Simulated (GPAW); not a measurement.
# Si K-edge XANES of SiS2 (I-42d)

Aim: the near-edge shape at the Si K edge of SiS2 (I-42d), and what the core hole does to it.

Method: X-ray absorption from dipole matrix elements to empty bands, plane-wave PAW LDA, in GPAW 26.7.0.

## 1. The structure

Symmetry: I-42d, No. 122, tetragonal system. The conventional cell has a = 5.420 Å, b = 5.420 Å, c = 8.718 Å, α = 90.00°, β = 90.00°, γ = 90.00°. S has 2 Si at 2.13 Å nearest. Nearest to Si lie 4 S at 2.13 Å. Farther neighbours and most contacts between anions are not listed.

Structure file:

```cif
data_structure
_symmetry_space_group_name_H-M 'I-42d'
_symmetry_Int_Tables_number 122
_cell_length_a 5.4200
_cell_length_b 5.4200
_cell_length_c 8.7180
_cell_angle_alpha 90.000
_cell_angle_beta 90.000
_cell_angle_gamma 90.000
_cell_volume 256.10
loop_
_atom_site_label
_atom_site_type_symbol
_atom_site_symmetry_multiplicity
_atom_site_Wyckoff_symbol
_atom_site_fract_x
_atom_site_fract_y
_atom_site_fract_z
_atom_site_occupancy
S1 S 8 d 0.25000 0.72720 0.37500 1
Si1 Si 4 a 0.00000 0.50000 0.25000 1
```

## 2. The field without a hole

The ground state comes first: it tells whether the system has a gap, which decides how the excited electron is treated.

Input file scf.py:

```python
import numpy as np
from ase import Atoms
from ase.parallel import parprint, paropen
from gpaw import GPAW, PW, FermiDirac, Mixer, MixerDif, setup_paths
from gpaw.test import gen
setup_paths.insert(0, '.')
gen('Si', name='nch1s', xcname='LDA', corehole=(1, 0, 0), write_xml=True)
from gpaw.mpi import world
world.barrier()

atoms = Atoms('S4Si2',
    cell=[[-2.71, 2.71, 4.359],
     [2.71, -2.71, 4.359],
     [2.71, 2.71, -4.359]],
    scaled_positions=[[0.1022, 0.625, 0.9772],
     [0.875, 0.8978, 0.5228],
     [0.6478, 0.125, 0.0228],
     [0.375, 0.3522, 0.4772],
     [0.75, 0.25, 0.5],
     [0, 0, 0]],
    pbc=True)
atoms.calc = calc = GPAW(legacy_gpaw=True, mode=PW(430), xc='LDA', setups={4: 'nch1s'},
    kpts={'size': (7, 7, 7), 'gamma': True}, occupations=FermiDirac(0.05),
    charge=0, mixer=Mixer(0.1, 5, 50), maxiter=150,
    convergence={'density': 0.0001}, txt='scf.txt')
energy = atoms.get_potential_energy() + calc.get_reference_energy()
ef = calc.get_fermi_level()
out = dict(energy=energy, fermi=ef, forces=atoms.get_forces().tolist())
parprint(f'all-electron energy {energy:.4f} eV, Fermi level {ef:.4f} eV')
ev = np.array([[calc.get_eigenvalues(k, s) for k in range(len(calc.get_ibz_k_points()))] for s in range(calc.get_number_of_spins())])
out['homo'], out['lumo'], out['counts'] = ev[ev < ef].max(), ev[ev > ef].min(), sorted(set((ev < ef).sum((0, 2)).tolist()))
out['filled'] = (ev[:, 0] < ef).sum(1).tolist()
import json
with paropen('out.json', 'w') as f:
    json.dump(out, f)
```

Started as:

```
> OMP_NUM_THREADS=1 mpirun -n 4 gpaw python scf.py
```

Numbers of over 12 decimals in the logs are rounded to 6 here.

Log:

```text
Input parameters:
  convergence: {density: 0.0001}
  kpts: {gamma: True,
         size: (7, 7, 7)}
  maxiter: 150
  mixer: {backend: pulay,
          beta: 0.1,
          method: separate,
          nmaxold: 5,
          weight: 50}
  mode: {ecut: 430.0,
         name: pw}
  occupations: {fixmagmom: False,
                name: fermi-dirac,
                width: 0.05}
  setups: {4: nch1s}

Initialize ...

[... PAW data sets ...]

Reference energy: -59015.762148  # eV

Spin-paired calculation

[... convergence settings ...]
Symmetries present (total): 4
  [... symmetry matrices ...]

343 k-points: 7 x 7 x 7 Monkhorst-Pack grid
52 k-points in the irreducible part of the Brillouin zone
       k-points in crystal coordinates                weights
   0:     0.00000000    0.00000000    0.00000000          1/343
   1:     0.14285714   -0.14285714    0.00000000          4/343
   2:     0.14285714   -0.14285714    0.14285714          4/343
   3:     0.14285714    0.00000000    0.00000000          8/343
   4:     0.14285714    0.14285714   -0.14285714          2/343
   5:     0.28571429   -0.28571429   -0.14285714          4/343
   6:     0.28571429   -0.28571429    0.00000000          4/343
   7:     0.28571429   -0.28571429    0.14285714          4/343
   8:     0.28571429   -0.28571429    0.28571429          4/343
   9:     0.28571429   -0.14285714   -0.14285714          8/343
          ...
  51:     0.42857143    0.42857143    0.42857143          8/343

Wave functions: Plane wave expansion
  Cutoff energy: 430.000 eV
  Number of coefficients (min, max): 2559, 2615
  Pulay-stress correction: 0.000000 eV/Ang^3 (de/decut=0.000000)
  Using FFTW library
  Wavefunction extrapolation:
    Improved wavefunction reuse through dual PAW basis

Occupation numbers: Fermi-Dirac:
  width: 0.0500  # eV

Eigensolver
   Davidson(niter=2)

Densities:
  Coarse grid: 28*28*28 grid
  Fine grid: 56*56*56 grid
  Total Charge: 0.000000

Density mixing:
  Method: separate
  Backend: pulay
  Linear mixing parameter: 0.1
  old densities: 5
  Width of damping distribution: 1.1
  Damping of long wavelength oscillations: 50

[... Hamiltonian set-up ...]
Number of atoms: 6
Number of atomic orbitals: 24
Number of bands in calculation: 24
Number of valence electrons: 32
Bands to converge: occupied

... initialized

Initializing position-dependent things.

Density initialized from atomic densities
Creating initial wave functions:
  24 bands from LCAO basis set

               S

        S
            Si

              S

          Si
                     S

Atomic positions and initial magnetic moments

Positions:
   0 S      4.065000    1.231424   -1.089750    ( 0.0000,  0.0000,  0.0000)
   1 S      1.478576    1.355000    5.448750    ( 0.0000,  0.0000,  0.0000)
   2 S     -1.355000    1.478576    3.269250    ( 0.0000,  0.0000,  0.0000)
   3 S      1.231424    1.355000    1.089750    ( 0.0000,  0.0000,  0.0000)
   4 Si     0.000000    2.710000    2.179500    ( 0.0000,  0.0000,  0.0000)
   5 Si     0.000000    0.000000    0.000000    ( 0.0000,  0.0000,  0.0000)

Unit cell:
           periodic     x           y           z      points  spacing
  1. axis:    yes   -2.710000    2.710000    4.359000    28     0.1644
  2. axis:    yes    2.710000   -2.710000    4.359000    28     0.1644
  3. axis:    yes    2.710000    2.710000   -4.359000    28     0.1369

  Lengths:   5.804230   5.804230   5.804230
  Angles:  124.333371 124.333371  82.645144

Effective grid spacing dv^(1/3) = 0.1800

iter:   1   -34.863085
iter:   2   -34.766386   -1.31  -0.95
iter:   3   -34.380505   -1.97  -1.01
iter:   4   -34.357100   -2.34  -1.30
iter:   5   -34.349083   -2.38  -1.57
iter:   6   -34.334642   -3.31  -1.98
iter:   7   -34.330477   -3.45  -2.20
iter:   8   -34.330551c  -4.48  -2.79
iter:   9   -34.330285c  -4.89  -2.83
iter:  10   -34.330256c  -5.96  -3.29
iter:  11   -34.330256c  -7.32  -3.98
iter:  12   -34.330255c  -7.65c -4.08c

Converged after 12 iterations.

Dipole moment: (0.048408, -0.048408, 0.000000) |e|*Ang

Energy contributions relative to reference atoms: (reference = -59015.762148)

Kinetic:        +39.008754
Potential:      -36.356023
External:        +0.000000
XC:             -37.043683
Entropy (-ST):   -0.000000
Local:           +0.060696
SIC:             +0.000000
--------------------------
Free energy:    -34.330255
Extrapolated:   -34.330255

Showing only first 2 kpts
 Kpt  Band  Eigenvalues  Occupancy
  0    14      2.71291    2.00000
  0    15      3.05018    2.00000
  0    16      5.95090    0.00000
  0    17      7.15824    0.00000

  1    14      2.64580    2.00000
  1    15      2.82957    2.00000
  1    16      6.25046    0.00000
  1    17      7.53315    0.00000

Fermi level: 4.27460

Gap: 2.806 eV
Transition (v -> c):
  (s=0, k=8, n=15, [0.29, -0.29, 0.29]) -> (s=0, k=0, n=16, [0.00, 0.00, 0.00])
Direct/indirect transitions are different
Direct gap: 2.901 eV
Transition at: (s=0, k=0, n=15, [0.00, 0.00, 0.00])

Forces in eV/Ang:
  0 S     0.00000    0.10329    0.00000
  1 S    -0.10329    0.00000   -0.00000
  2 S    -0.00000   -0.10329    0.00000
  3 S     0.10329   -0.00000   -0.00000
  4 Si    0.00000    0.00000    0.00000
  5 Si    0.00000    0.00000    0.00000
Scalar-relativistic atomic LDA calculation for Si (Silicon, Z=14)
Core hole in 1s state (1s occupation: 2.0)
450 radial gridpoints.
|------------------------------------------------|
|------------------------------------------------|
[... the atom generator's iteration count ...]

Energy contributions:
-------------------------
Kinetic:     +289.200818
XC:           -19.595459
Potential:   -558.407745
-------------------------
Total:       -288.802385

state      eigenvalue         ekin         rmax
-----------------------------------------------
1s^2.0 :   -65.348349    92.179850        0.073
2s^2.0 :    -5.098251    13.047377        0.456
2p^6.0 :    -3.513548    12.237934        0.387
3s^2.0 :    -0.399754     1.628943        1.773
3p^2.0 :    -0.152955     1.030438        2.146
-----------------------------------------------
(units: Bohr and Hartree)

Generating PAW setup
Kinetic energy of the core from tauc = 284.492433
Cutoffs:
rc(s)=2.000
rc(p)=2.000
rc(d)=2.000
rc(vbar)=1.800
rc(comp)=2.000
rc(nct)=2.000

Kinetic energy of the core states: 283.882055
Charge: 0.0
Core electrons: 10.0
Valence electrons: 4.0
Pseudo-core charge: 0.185992
Shape function alpha=2.500
Pseudo-electron charge 4.425116
state    eigenvalue         norm
--------------------------------
3s(2) :    -0.399754     1.114161
*s    :     0.600246
3p(2) :    -0.152955     1.005401
*p    :     0.847045
*d    :     0.000000
--------------------------------

Diagonalizing with gridspacing h=0.050

state   all-electron     PAW
-------------------------------
3s:      -0.399754    -0.399911
3p:      -0.152955    -0.153089
*d:                    0.032715
*f:                    0.069217
-------------------------------
all-electron energy -59050.0924 eV, Fermi level 4.2746 eV
```

It took 19 s on 4 MPI ranks of Arm Neoverse V1, shared host; peak memory 0.21 GiB; 76 s of CPU time.

The mesh shows a gap of 2.81 eV, so the hole is first treated in a charged cell, without the excited electron.

## 3. Spectrum without a core hole, Si atom 5

Without a hole the spectrum is the empty density of states of the right symmetry on the absorber, weighted by matrix elements. It needs only the small cell and serves as the baseline. The data set with a hole of occupation 0 only carries the core orbital.

The absorber has 4 S at 2.13 Å (distorted tetrahedral, site symmetry -4).

Input file xas.py:

```python
import numpy as np
from ase import Atoms
from ase.parallel import parprint, paropen
from gpaw import GPAW, PW, FermiDirac, Mixer, MixerDif, setup_paths
from gpaw.test import gen
setup_paths.insert(0, '.')
gen('Si', name='nch1s', xcname='LDA', corehole=(1, 0, 0), write_xml=True)
from gpaw.mpi import world
world.barrier()

atoms = Atoms('S4Si2',
    cell=[[-2.71, 2.71, 4.359],
     [2.71, -2.71, 4.359],
     [2.71, 2.71, -4.359]],
    scaled_positions=[[0.1022, 0.625, 0.9772],
     [0.875, 0.8978, 0.5228],
     [0.6478, 0.125, 0.0228],
     [0.375, 0.3522, 0.4772],
     [0.75, 0.25, 0.5],
     [0, 0, 0]],
    pbc=True)
atoms.calc = calc = GPAW(legacy_gpaw=True, mode=PW(430), xc='LDA', setups={4: 'nch1s'},
    kpts={'size': (7, 7, 7), 'gamma': True}, occupations=FermiDirac(0.02),
    charge=0, mixer=Mixer(0.1, 5, 50), maxiter=150,
    convergence={'density': 0.0001}, txt='scf.txt')
energy = atoms.get_potential_energy() + calc.get_reference_energy()
ef = calc.get_fermi_level()
out = dict(energy=energy, fermi=ef, forces=atoms.get_forces().tolist())
parprint(f'all-electron energy {energy:.4f} eV, Fermi level {ef:.4f} eV')
ev = np.array([[calc.get_eigenvalues(k, s) for k in range(len(calc.get_ibz_k_points()))] for s in range(calc.get_number_of_spins())])
out['homo'], out['lumo'], out['counts'] = ev[ev < ef].max(), ev[ev > ef].min(), sorted(set((ev < ef).sum((0, 2)).tolist()))
out['filled'] = (ev[:, 0] < ef).sum(1).tolist()

from ase.units import Ha
from gpaw.xas import dipole_matrix_elements
nb = int(calc.get_number_of_electrons() / 2) + 79
top, nb = nb, nb + 8 + nb // 12
nscf = calc.fixed_density(kpts={'size': (4, 4, 4), 'gamma': True}, nbands=nb,
    convergence={'bands': top, 'eigenstates': 1e-5}, maxiter=60, txt='nscf.txt')
cell = atoms.cell.array
ops = [cell.T @ U.T @ np.linalg.inv(cell.T) for U in nscf.wfs.kd.symmetry.op_scc]
filled = [16]  # bands filled in the ground state, by spin
E = np.arange(-25, 34, 0.1)
fwhm = np.interp(E, [4, 25], [0.9, 3.5])
Y, X, zero, highest = 0, 0, 1e9, 1e9
for spin in range(nscf.get_number_of_spins()):
    wfs = nscf.wfs
    A = dipole_matrix_elements(wfs.setups[4])
    eps = np.zeros((wfs.kd.nibzkpts, nb))
    d = np.zeros((3, A.shape[1], wfs.kd.nibzkpts, nb), complex)
    for kpt in wfs.kpt_u:
        if kpt.s == spin and 4 in kpt.P_ani:
            eps[kpt.k] = kpt.eps_n * Ha
            d[:, :, kpt.k] = (kpt.weight * wfs.nspins / 2) ** 0.5 * np.inner(A, kpt.P_ani[4])
    world.sum(eps)
    world.sum(d)
    T = np.einsum('amkn,bmkn->abkn', d, d.conj()).real
    T = sum(np.einsum('ai,ijkn,bj->abkn', R, T, R) for R in ops) / len(ops)
    empty = np.ones_like(eps, bool) & (np.arange(nb) >= filled[spin])
    zero, highest = min(zero, eps[empty].min()), min(highest, eps[:, top - 1].min())
    lines = [(eps, T, empty)] if spin == 0 else lines + [(eps, T, empty)]
for eps, T, empty in lines:
    f = np.einsum('aakn->akn', T).reshape(3, -1)
    x = eps.ravel() - zero
    w = np.interp(x, E, fwhm) / 2.35482
    g = np.exp(-0.5 * ((E[:, None] - x) / w) ** 2) / (w * (2 * np.pi) ** 0.5)
    Y = Y + (f * empty.ravel()) @ g.T
    X = X + (f * ~empty.ravel()) @ g.T
out.update(E=E.round(2).tolist(), xas=Y.tolist(), xes=X.tolist(), zero=zero, valid=highest - zero, nk=len(eps), nb=nb)
for i in range(0, len(E), 10):
    parprint(f'{E[i]:7.2f}', *(f'{v:10.3e}' for v in Y[:, i]))
import json
with paropen('out.json', 'w') as f:
    json.dump(out, f)
```

Started as:

```
> OMP_NUM_THREADS=1 mpirun -n 4 gpaw python xas.py
```

Log:

```text
Input parameters:
  convergence: {density: 0.0001}
  kpts: {gamma: True,
         size: (7, 7, 7)}
  maxiter: 150
  mixer: {backend: pulay,
          beta: 0.1,
          method: separate,
          nmaxold: 5,
          weight: 50}
  mode: {ecut: 430.0,
         name: pw}
  occupations: {fixmagmom: False,
                name: fermi-dirac,
                width: 0.02}
  setups: {4: nch1s}

Initialize ...

[...]
*p    :     0.847045
*d    :     0.000000
--------------------------------

Diagonalizing with gridspacing h=0.050

state   all-electron     PAW
-------------------------------
3s:      -0.399754    -0.399911
3p:      -0.152955    -0.153089
*d:                    0.032715
*f:                    0.069217
-------------------------------
all-electron energy -59050.0924 eV, Fermi level 4.2746 eV
[...]
32.00  4.313e-06  4.313e-06  5.604e-06
  33.00  4.001e-06  4.001e-06  5.507e-06
[key lines of the parts left out:]
Converged after 12 iterations.
Dipole moment: (0.048408, -0.048408, 0.000000) |e|*Ang
Free energy:    -34.330255
Fermi level: 4.27460
```

It took 44 s on 4 MPI ranks; peak memory 0.26 GiB; 2.9 min of CPU time.

The Si K spectrum, Si atom 5, no core hole (energy from the lowest empty level; intensity scaled to a mean of 1 over the first 20 eV; polarised curves are means over the symmetry-equivalent atoms):

```
E (eV)  isotropic  ε ⊥ c  ε ∥ c
  -2.0       0.00   0.00   0.00
  -1.5       0.00   0.00   0.00
  -1.0       0.00   0.00   0.00
  -0.5       0.01   0.01   0.02
   0.0       0.12   0.11   0.13
   0.5       0.58   0.60   0.55
   1.0       1.05   1.06   1.01
   1.5       1.43   1.34   1.59
   2.0       1.75   1.64   1.97
   2.5       1.90   1.71   2.29
   3.0       2.06   1.55   3.08
   3.5       1.84   1.39   2.72
   4.0       1.49   1.56   1.35
   4.5       1.26   1.51   0.75
   5.0       0.95   1.14   0.58
   5.5       0.76   0.92   0.45
   6.0       0.67   0.81   0.38
   6.5       0.70   0.82   0.45
   7.0       0.81   0.93   0.56
   7.5       0.84   0.97   0.60
   8.0       0.84   0.92   0.68
   8.5       0.86   0.88   0.81
   9.0       0.87   0.89   0.83
   9.5       0.86   0.91   0.75
  10.0       0.88   0.93   0.77
  10.5       0.93   0.96   0.88
  11.0       0.96   0.94   1.00
  11.5       0.95   0.88   1.08
  12.0       0.93   0.83   1.12
  12.5       0.92   0.80   1.15
  13.0       0.91   0.79   1.15
  13.5       0.90   0.81   1.10
  14.0       0.89   0.84   0.98
  14.5       0.87   0.87   0.85
  15.0       0.86   0.91   0.76
  15.5       0.86   0.93   0.73
  16.0       0.87   0.94   0.73
  16.5       0.88   0.93   0.76
  17.0       0.88   0.91   0.81
  17.5       0.88   0.89   0.86
  18.0       0.88   0.87   0.90
  18.5       0.88   0.85   0.92
  19.0       0.88   0.85   0.93
  19.5       0.89   0.86   0.94
  20.0       0.90   0.87   0.95
  20.5       0.91   0.88   0.95
  21.0       0.91   0.89   0.94
  21.5       0.90   0.90   0.90
  22.0       0.88   0.90   0.85
  22.5       0.86   0.89   0.79
  23.0       0.83   0.88   0.73
  23.5       0.81   0.87   0.68
  24.0       0.79   0.86   0.64
  24.5       0.78   0.86   0.60
  25.0       0.77   0.87   0.58
  25.5       0.77   0.87   0.57
  26.0       0.76   0.86   0.57
  26.5       0.76   0.84   0.59
  27.0       0.75   0.82   0.61
  27.5       0.74   0.79   0.64
  28.0       0.73   0.76   0.67
  28.5       0.72   0.73   0.70
  29.0       0.72   0.71   0.72
  29.5       0.71   0.70   0.74
  30.0       0.72   0.69   0.77
```

Main maxima below 24 eV (height): 3.0 eV (2.06), 11.0 eV (0.96) and 20.9 eV (0.91). A K edge sees empty p states on the absorber.

The same matrix elements for filled bands give the Si K emission of Si atom 5 (ground-state approximation; energy from the lowest empty level, largest value 1):

```
E (eV)  emission
-24.00      0.00
-23.25      0.00
-22.50      0.00
-21.75      0.00
-21.00      0.00
-20.25      0.00
-19.50      0.00
-18.75      0.00
-18.00      0.00
-17.25      0.00
-16.50      0.03
-15.75      0.08
-15.00      0.31
-14.25      0.21
-13.50      0.01
-12.75      0.00
-12.00      0.00
-11.25      0.01
-10.50      0.08
 -9.75      0.11
 -9.00      0.19
 -8.25      0.23
 -7.50      0.80
 -6.75      0.81
 -6.00      0.61
 -5.25      0.74
 -4.50      0.57
 -3.75      0.24
 -3.00      0.12
 -2.25      0.01
 -1.50      0.00
 -0.75      0.00
  0.00      0.00
  0.75      0.00
  1.50      0.00
  2.25      0.00
  3.00      0.00
```

Emission maxima: -14.8 eV (0.37), -7.2 eV (1.00) and -5.0 eV (0.75).

## 4. Supercell without a hole, the energy reference

The photon energy needs a difference of total energies, so the cell and mesh of the coming hole run are first run without a hole.

Changes to scf.py since step 2:

```diff
@@ -10,15 +10,33 @@
 
-atoms = Atoms('S4Si2',
-    cell=[[-2.71, 2.71, 4.359],
-     [2.71, -2.71, 4.359],
-     [2.71, 2.71, -4.359]],
-    scaled_positions=[[0.1022, 0.625, 0.9772],
-     [0.875, 0.8978, 0.5228],
-     [0.6478, 0.125, 0.0228],
-     [0.375, 0.3522, 0.4772],
-     [0.75, 0.25, 0.5],
-     [0, 0, 0]],
+atoms = Atoms('S16Si8',
+    cell=[[5.42, -5.42, 0],
+     [5.42, 5.42, 0],
+     [0, 0, 8.718]],
+    scaled_positions=[[0.2614, 0.4886, 0.875],
+     [0.7614, 0.4886, 0.375],
+     [0.7614, 0.9886, 0.875],
+     [0.2614, 0.9886, 0.375],
+     [0.0114, 0.2614, 0.625],
+     [0.5114, 0.2614, 0.125],
+     [0.5114, 0.7614, 0.625],
+     [0.0114, 0.7614, 0.125],
+     [0.7386, 0.0114, 0.375],
+     [0.2386, 0.0114, 0.875],
+     [0.2386, 0.5114, 0.375],
+     [0.7386, 0.5114, 0.875],
+     [0.9886, 0.2386, 0.125],
+     [0.4886, 0.2386, 0.625],
+     [0.4886, 0.7386, 0.125],
+     [0.9886, 0.7386, 0.625],
+     [0.75, 0.25, 0.25],
+     [0.25, 0.25, 0.75],
+     [0.25, 0.75, 0.25],
+     [0.75, 0.75, 0.75],
+     [0, 0, 0],
+     [0.5, 0, 0.5],
+     [0.5, 0.5, 0],
+     [0, 0.5, 0.5]],
     pbc=True)
-atoms.calc = calc = GPAW(legacy_gpaw=True, mode=PW(430), xc='LDA', setups={4: 'nch1s'},
-    kpts={'size': (7, 7, 7), 'gamma': True}, occupations=FermiDirac(0.05),
+atoms.calc = calc = GPAW(legacy_gpaw=True, mode=PW(430), xc='LDA', setups={16: 'nch1s'},
+    kpts={'size': (2, 2, 2), 'gamma': True}, occupations=FermiDirac(0.02),
     charge=0, mixer=Mixer(0.1, 5, 50), maxiter=150,
```

Started as:

```
> OMP_NUM_THREADS=1 mpirun -n 4 gpaw python scf.py
```

Log:

```text
Input parameters:
  convergence: {density: 0.0001}
  kpts: {gamma: True,
         size: (2, 2, 2)}
  maxiter: 150
  mixer: {backend: pulay,
          beta: 0.1,
          method: separate,
          nmaxold: 5,
          weight: 50}
  mode: {ecut: 430.0,
         name: pw}
  occupations: {fixmagmom: False,
                name: fermi-dirac,
                width: 0.02}
  setups: {16: nch1s}

Initialize ...

[...]
3s(2) :    -0.399754     1.114161
*s    :     0.600246
3p(2) :    -0.152955     1.005401
*p    :     0.847045
*d    :     0.000000
--------------------------------

Diagonalizing with gridspacing h=0.050

state   all-electron     PAW
-------------------------------
3s:      -0.399754    -0.399911
3p:      -0.152955    -0.153089
*d:                    0.032715
*f:                    0.069217
-------------------------------
all-electron energy -236200.3373 eV, Fermi level 4.2322 eV
[key lines of the parts left out:]
Converged after 14 iterations.
Dipole moment: (-0.000023, -0.000009, -0.000136) |e|*Ang
Free energy:   -137.288737
Fermi level: 4.23216
```

Wall time 63 s (4 MPI ranks); peak memory 0.41 GiB.

Reference energy: -236200.337 eV with the cores included.

(Continued in part 2 of 2.)

[Banner, clock and machine lines of the logs are left out without a mark of their own.]

[Logs are printed without paths, hosts, clocks, repeated set-up lines and the standing remarks that a program may print on its own settings, such as how far it seeks lower states.]

[Hosts, paths, dates, database ids (printed as entryN), source tags and the programs' standing remarks are cut or masked in the printed files.]

[Lists of maxima count a maximum above −3 eV only where it reaches 4 % of the highest in the window and stands out from its surroundings by 2 % of it (1.5 % where it reaches 55 %); shoulders and weaker maxima are passed over, and of the rest the first, up to two pre-edge ones and the few strongest are named.]
